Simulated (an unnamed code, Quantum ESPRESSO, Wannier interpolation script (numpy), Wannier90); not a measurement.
# MoW: Hall conductivities by two programs, part 2 of 2

Aim: run one cell of MoW through two programs and see how far the Hall conductivities agree.

unnamed code, and Quantum ESPRESSO with Wannier90; PBE, plane waves, spinors with spin–orbit coupling; Wannier interpolation.

So far. Step 4 (Berry-phase sums): On the meshes from coarse to fine the spin Hall component z:xy at 300 K reads -393, -463 and -469 (hbar/e) S/cm. The last step changes it by about 1 %. Step 5 (Self-consistent run, Quantum ESPRESSO): The run, held to time reversal, converged; its Fermi energy lies at 21.74 eV on this program's zero.

**9. Sums over the zone**

Level of this step: Wannier interpolation of PBE plane-wave DFT on spinors with spin-orbit coupling, PseudoDojo norm-conserving fully relativistic potentials; rigid bands, intrinsic parts (Wannier interpolation script (numpy)).

The same sums are made on Wannier90's model.

A script takes Wannier90's subspace and gauge as they are, with no iterations of its own, and reads the exact spin matrices. Pairs of states closer than 0.02 eV are damped in the spin and orbital sums (the key broadening serves the optics alone). Meshes are rounded to multiples of the Wannier mesh, and the results are averaged over the point group, which imposes its zeros and equalities. The key l_leaves_out drops the listed p shells from the orbital operator. 

The input, berry.in:

```
seed = w
model = wannier90
reduce_mesh = true
fermi_energy = 21.74364
temperature = 300
threads = 2
electrons = 12
meshes = 20 20 12  40 40 24  60 60 36
outer_window = 13.03 63.23
frozen_window = 13.03 24.74
l_leaves_out = 2 5  # p shells of the metals
broadening = 0.2
```

Launch:

```bash
python berry.py berry.in
```

What it wrote:

```text
Wannier interpolation of Berry-phase quantities

 bands 74, functions 36, k-points 75 (5 5 3), neighbours 8
 states in the outer window: 68 to 72; frozen: 16 to 22
 subspace: Omega_I = 32.5797 A^2 [...]; least singular value of the projections 4.71e-02; [...]; share on the trial orbitals 0.9731
 total spread 55.0732 A^2
   n      centre (A)                     spread (A^2)
   1    0.0000    0.0000    0.0000     2.1640
   2    0.0000    0.0000    0.0000     2.1640
   3    0.0000    0.0000    0.0000     2.2426
   4    0.0000    0.0000    0.0000     2.2426
   5    0.0000    0.0000    0.0000     2.1989
   6    0.0000    0.0000    0.0000     2.1989
[...]
sums are averaged over 16 operations of the point group (8 with time reversal)
 Fermi level of the model for 12 electrons at 300 K: 21.8447 eV (+101 meV from the typed one)
 model ready after 9 s

 anomalous Hall conductivity at the Fermi level (S/cm)
   mesh            T = 0: yz          zx          xy    |  T: yz          zx          xy       seconds   points summed
   20   20   12          0.0         0.0         0.0  |         0.0         0.0         0.0       6.8      4800
   40   40   24          0.0         0.0         0.0  |         0.0         0.0         0.0      11.0      7875
   60   60   36          0.0         0.0         0.0  |         0.0         0.0         0.0      30.9     22575
 mesh 20 20 12: spin Hall z:xy x:yz y:zx    -452.1    -600.5    -446.5; orbital    4628.6    4546.5    4720.0; Nernst   0.000   0.000   0.000
 mesh 40 40 24: spin Hall z:xy x:yz y:zx    -504.5    -579.0    -413.5; orbital    4624.9    4547.4    4617.4; Nernst   0.000   0.000   0.000
 mesh 60 60 36: spin Hall z:xy x:yz y:zx    -491.3    -559.6    -437.3; orbital    4639.1    4553.0    4568.6; Nernst   0.000   0.000   0.000
 largest part removed by the averaging on the shifted mesh 20 20 12 (noise of model and mesh): ahc 0, shc 26, ohc 193

 at the Fermi level, T = 300 K: states below 11.994, density of states 1.033 /eV a cell
[...]
plasma energies xx yy zz (eV):    8.213    8.651    7.329
[...]
spin Hall conductivity ((hbar/e) S/cm); rows current, columns field
   x         0.0        0.0        0.0
             0.0        0.0     -559.6
             0.0      470.4        0.0
   y         0.0        0.0      504.5
             0.0        0.0        0.0
          -437.3        0.0        0.0
   z         0.0     -491.3        0.0
           524.9        0.0        0.0
             0.0        0.0        0.0
 orbital (atom-centred) Hall conductivity ((hbar/e) S/cm); rows current, columns field
   x         0.0        0.0        0.0
             0.0        0.0     4553.0
             0.0    -4563.0        0.0
   y         0.0        0.0    -4493.0
             0.0        0.0        0.0
          4568.6        0.0        0.0
   z         0.0     4639.1        0.0
         -4549.7        0.0        0.0
             0.0        0.0        0.0
[...]
done after 58 s
```

It took 58 s on 2 threads of Arm Neoverse V1, shared host; peak memory 0.4 GiB.

Counting electrons on the dense mesh moves the Fermi energy by +101 meV from the typed one; the mesh and smearing of the self-consistent run and the miss of the model all enter. All sums of the script use the moved value.

The model follows the run's bands within 1.5 eV of the Fermi energy to 42 meV r.m.s. and 192 meV at worst, inside the 50 and 400 meV that were set as limits.

On the meshes from coarse to fine the spin Hall component z:xy at 300 K reads -452, -504 and -491 (hbar/e) S/cm. The last step changes it by about 3 %.

**10. Side by side**

Potentials: PAW in the unnamed code, norm-conserving in Quantum ESPRESSO. Cutoffs 420 and 925.2 eV, self-consistent meshes 8×8×5 and 8×8×5, smearing 0.05 and 0.05 eV.

```
                                              quantity  unnamed  Quantum ESPRESSO
                spin Hall conductivity ((hbar/e) S/cm)     -469              -491
miss along the path near the Fermi energy, r.m.s. (eV)  0.03765            0.0422
```

The runs together, line x:yz. Spin Hall conductivity, x:yz against shift of the Fermi energy, zero at the neutral filling; values in (hbar/e) S/cm:

```
shift of the Fermi energy (eV)  unnamed  Quantum ESPRESSO
                         -1.50    -474              -460
                         -1.35    -494              -500
                         -1.20    -596              -591
                         -1.05    -681              -664
                         -0.95    -701              -681
                         -0.80    -693              -652
                         -0.65    -712              -666
                         -0.50    -684              -682
                         -0.35    -644              -642
                         -0.20    -602              -603
                         -0.05    -566              -563
                          0.00    -554              -560
                          0.05    -549              -556
                          0.20    -546              -570
                          0.35    -497              -538
                          0.50    -443              -480
                          0.65    -387              -418
                          0.80    -359              -390
                          0.95    -350              -378
                          1.05    -350              -380
                          1.20    -332              -333
                          1.35    -250              -218
                          1.50   -13.2              -9.2
```

**11. Size in conductance quanta**

The volume an atom is 15.83 Å³, and its cube root, d = 2.51 Å, serves as a length scale. One conductance quantum over that length gives (e²/h)/d = 3.874×10⁻⁵ S / 2.51×10⁻⁸ cm = 1543 S/cm. The computed -491 (ħ/e) × S/cm is -0.32 of that. For a sample with a resistivity of 50 μΩ cm (σ = 2×10⁴ S/cm, a value assumed for the example) the spin Hall angle, θ = (2e/ħ) σ_s/σ, would be 2 × -491/20000 = -4.9 %; authors who leave out the factor 2 quote half of that.

**12. Outcome**

```yaml
spin_hall_conductivity_dft: -469 (hbar/e) S/cm
spin_hall_conductivity_quantum_espresso: -491 (hbar/e) S/cm
```

In words: The spin Hall conductivities, -469 and -491, differ by 4.5 % of the larger. Along the transition series the intrinsic spin Hall conductivity tends to be negative up to about seven s and d electrons an atom and positive beyond, following the sign of L·S. This crystal has 6, and its sign follows the trend. Over the scan the two curves (x:yz) lie furthest apart at a shift of 1.40 eV (-188 against -135), which is 7.4 % of the larger curve's peak. Both models are summed by one script on like meshes, so this tests the states and the Wannier functions, not the sum. The spin operators differ too: projected for the unnamed code, exact for Quantum ESPRESSO. postw90, at 0 K, on coarse meshes and at the typed Fermi energy (-101 meV from the one used above), gives a spin Hall component z:xy of -540 on 15×15×9; sums at 0 K on such meshes scatter, so these are rough checks. The orbital Hall values in the logs, 4797 and 4639, rest on different operators (the key l_leaves_out is set in one alone) and can't be compared. Only the intrinsic part is computed; wherever there are carriers, scattering adds side-jump and skew parts of either sign. The cell comes from a database of computed structures and need not be a phase that has been made.

[Logs and program files are shortened in this print: banners, set-up blocks, solver, clock and traceback lines can be left out without a mark of their own.]

[Logs are printed without paths, hosts, clocks, repeated set-up lines and the standing remarks that a program may print on its own settings, such as how far it seeks lower states.]

[Hosts, paths, dates, database ids (printed as entryN), source tags and the programs' standing remarks are cut or masked in the printed files.]

[Where a cell is said to come from a database of computed structures, the database is the Materials Project.]

[Lattice constants of own cells that a recipe calls measured were typed without a cited source.]

[This study's Quantum ESPRESSO runs used version 7.5.]
